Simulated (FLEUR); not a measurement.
# Néel temperature of NiO from computed energies of three collinear spin arrangements

## Problem

Nickel oxide with the rock-salt structure is an insulating antiferromagnet, used to pin the magnetization of an adjacent ferromagnetic film. It can do so only below its Néel temperature. Can total energies computed for static spin arrangements show whether the order survives well above room temperature?

Three arrangements of the Ni moments are compared. In one all are parallel. In A the moments are parallel within each (111) plane and reverse from one plane to the next; in B they do the same with (001) planes. The cells of A and B hold two Ni and two O atoms. The starting structure came from the Crystallography Open Database.

| quantity | symbol | value | unit | origin |
| --- | --- | --- | --- | --- |
| energy of arrangement A (4 atoms in the cell) less the parallel state, per Ni atom | $\Delta E_A$ | −92.68 | meV | computed [1] |
| Ni sphere moment in arrangement A | $m_A$ | 1.68 | μB | computed [1] |
| energy of arrangement B (4 atoms in the cell) less the parallel state, per Ni atom | $\Delta E_B$ | 11.68 | meV | computed [1] |
| Ni sphere moment in arrangement B | $m_B$ | 1.79 | μB | computed [1] |
| Ni sphere moment in the parallel state | $m_F$ | 1.78 | μB | computed [1] |
| spin of the Ni ion, half the whole-number moment per ion of the parallel state | $S$ | 1.0 | – | computed [1] |

[1] Computed: FLEUR, PBEsol+U (U − J: Ni 6 eV), smearing 0.05 eV, collinear, self-consistent, no spin-orbit coupling, each supercell and its parallel reference on the same mesh.

Constants: $k_B$ = 8.6173×10⁻⁵ eV/K.

1. Find the couplings between nearest and second-nearest Ni neighbours.
2. Find the ordering temperature of classical spins in mean-field theory.
3. Correct it for the leading effect of fluctuations.
4. Replace the classical vectors by the quantum spin of the Ni ion, and judge the result against the measured Néel temperature.

## Couplings from energy differences

Each moment is taken as a unit vector $\mathbf e_i$ of fixed length, with the energy

$$E=-\sum_{i\ne j}J_{ij}\,\mathbf e_i\cdot\mathbf e_j .$$

Each pair is counted twice, and $J>0$ favours parallel moments. Reversing $n_k$ of the $z_k$ neighbours in shell $k$ changes the energy per Ni atom by

$$\Delta E=2\sum_k n_kJ_k .$$

The neighbours are counted from the cells.

Ni–Ni shells and the mean number of antiparallel neighbours of one atom (counted from the cells):

| shell | distance (Å) | neighbours z | antiparallel in A | antiparallel in B |
| --- | --- | --- | --- | --- |
| 1 | 2.950 | 12 | 6 | 8 |
| 2 | 4.172 | 6 | 6 | 0 |
| 3 | 5.109 | 24 | 12 | 16 |

Keeping two shells leaves two equations for two unknowns, with determinant

$$D=n_{1A}n_{2B}-n_{2A}n_{1B}=6\times0-6\times8=-48 .$$

The couplings are

$$J_1=\frac{\Delta E_A n_{2B}-\Delta E_B n_{2A}}{2D}=\frac{0-11.68\times6}{2\times(-48)}\ \text{meV}=0.7300\ \text{meV},$$

$$J_2=\frac{\Delta E_B n_{1A}-\Delta E_A n_{1B}}{2D}=\frac{70.08+741.4}{2\times(-48)}\ \text{meV}=-8.453\ \text{meV}.$$

As a check, B leaves the second shell parallel, so $\Delta E_B=16J_1$ gives the same $J_1$ directly. The strong coupling is the antiparallel one between second neighbours, which face each other across an oxygen ion: the superexchange expected in this structure.

## Classical mean field

Arrangement A has the lowest energy of the three, and it is also the order known for NiO. Its coupling sum is

$$J(Q)=\sum_k(z_k-2n_k)J_k=(12-12)\times0.7300+(6-12)\times(-8.453)=50.72\ \text{meV}.$$

The nearest neighbours cancel. The third shell cancels as well, since half of it is antiparallel. In both arrangements $n_3=2n_1$, so a third-shell coupling would be absorbed into the fitted $J_1$ and would leave $J_2$ and $J(Q)$ untouched.

In mean-field theory every neighbour is replaced by its thermal average, of length $m$. A spin then feels a field $2J(Q)m$; the factor 2 comes from the double counting. For small $m$ a classical vector responds with $m=2J(Q)m/(3k_BT)$, so order sets in at

$$T_{MF}=\frac{2J(Q)}{3k_B}=\frac{2\times50.72\times10^{-3}\ \text{eV}}{3\times8.6173\times10^{-5}\ \text{eV/K}}=392.4\ \text{K}.$$

## Fluctuations

Mean-field theory ignores the correlated motion of neighbours. The fluctuations implied by its own response to a field, summed over all wave vectors, then exceed what the fixed length of the spins allows. Restoring that length on average, with Gaussian fluctuations at every wave vector $q$, gives

$$T=T_{MF}\left[\frac1N\sum_q\frac{1}{1-J(q)/J(Q)}\right]^{-1}.$$

The bracket is expanded in powers of $J(q)/J(Q)$. The linear term averages to zero because no spin couples to itself, and the average of $J(q)^2$ is $\sum_k z_kJ_k^2$. Stopping there,

$$T_1=\frac{T_{MF}}{1+1/z_{eff}},\qquad z_{eff}=\frac{J(Q)^2}{\sum_k z_kJ_k^2}.$$

With the couplings found above,

$$z_{eff}=\frac{50.72^2}{12\times0.7300^2+6\times8.453^2}=\frac{50.72^2}{6.395+428.7}=5.91 ,$$

$$T_1=\frac{392.4\ \text{K}}{1+1/5.91}=336\ \text{K}.$$

With $J_2$ alone, $z_{eff}$ would be exactly 6, the number of second neighbours.

## The quantum spin

The parallel state has a whole-number moment of two Bohr magnetons per Ni ion, hence $S=1$. The sphere moment is smaller because part of the spin density lies outside the Ni sphere.

For a classical unit vector the mean square of one component is $1/3$. For a quantum spin measured in units of $S$ it is $S(S+1)/(3S^2)$. The response, and with it the temperature, grows by the ratio of the two:

$$T_q=T_1\,\frac{S+1}{S}=336\ \text{K}\times\frac{1+1}{1}=672\ \text{K}.$$

| quantity | this estimate | held against | unit | estimate less reference |
| --- | --- | --- | --- | --- |
| Néel temperature, classical mean field | 392.4 | 525 (a) | K | −133 (−25 %) |
| Néel temperature, with fluctuations | 336 | 525 (a) | K | −189 (−36 %) |
| Néel temperature, with fluctuations and quantum factor | 672 | 525 (a) | K | +147 (+28 %) |

(a) Measured: "Spin Selective Evolution of Zhang-Rice State in Binary Transition Metal Oxide" (2023, arXiv:2310.17833); literature value quoted for NiO; literature value quoted in passing in the introduction; NiO not measured in this work.

## What the comparison shows

The reference is a literature value quoted in the introduction of a paper that did not measure it. The misses are nevertheless too large to blame on it.

The estimate to be judged is $T_q$, since the Ni ion has spin 1; it is 147 K too high. The classical mean-field value misses by a similar amount on the other side, but it omits two large effects of opposite sign, so its distance from experiment says little about the couplings.

The truncated fluctuation correction explains much of the excess, as can be argued from the lattice. The second neighbours form four interpenetrating simple cubic lattices, tied together only by the weak $J_1$. For six neighbours the first term lowers the mean-field temperature to about 0.86 of its value. Accurate treatments of the simple cubic antiferromagnet give roughly 0.7, for classical spins and for spin 1 alike. The missing part would therefore lower $T_q$ by a further 15 to 20 %, which is most of the discrepancy.

The remainder cannot be assigned, because $J_2$ itself is uncertain. Superexchange proceeds through virtual hops that cost more energy as $U$ grows, so a larger $U$ gives a weaker coupling. The temperature is nearly proportional to $J_2$, and a change of 1 eV in $U$ may shift it by roughly 10 to 20 %. The spins are not quite rigid either: the Ni sphere moment is 0.10 $\mu_B$ smaller in A than in the parallel state.

The energies do answer the opening question: bulk NiO should stay ordered well above room temperature. They do not fix the margin to better than about a quarter of the Néel temperature.

## Range of validity

- **Coupling.** The formula needs local moments of nearly fixed length, as in an insulator with large $U$. If the $d$ electrons become itinerant, for instance under extreme compression, a band theory of magnetism takes over. Within the model, A stays below the parallel state only while $-6J_2>12J_1+6J_2$, that is, $J_1<-J_2$; NiO is far inside this limit.
- **Temperature.** The formula locates the transition only. Close to it critical fluctuations govern the magnetization, and far below it quantum spin waves do.
- **Size.** The neighbour counts are those of the bulk. In films a few atomic layers thick, missing neighbours lower the ordering temperature, and in the two-dimensional limit magnetic anisotropy decides whether order survives. Pinning in a device can fail below the Néel temperature, when small grains reverse thermally.
- **Doping.** A few vacancies or foreign ions dilute the coupling sum. Larger numbers of holes add new couplings between Ni spins, and a model with charge carriers is then required.

Measured cost of this study's runs, whether or not they are used above (FLEUR, SCF, PBEsol+U, LAPW, spin-polarised, NiO), all on 4 MPI ranks of Arm Neoverse V1, shared host:

| atoms | k-mesh | wall time |
| --- | --- | --- |
| 2 | 8×8×8 | 11 s |
| 4 | 8×4×8 | 70 s |
| 4 | 8×8×4 | 75 s |
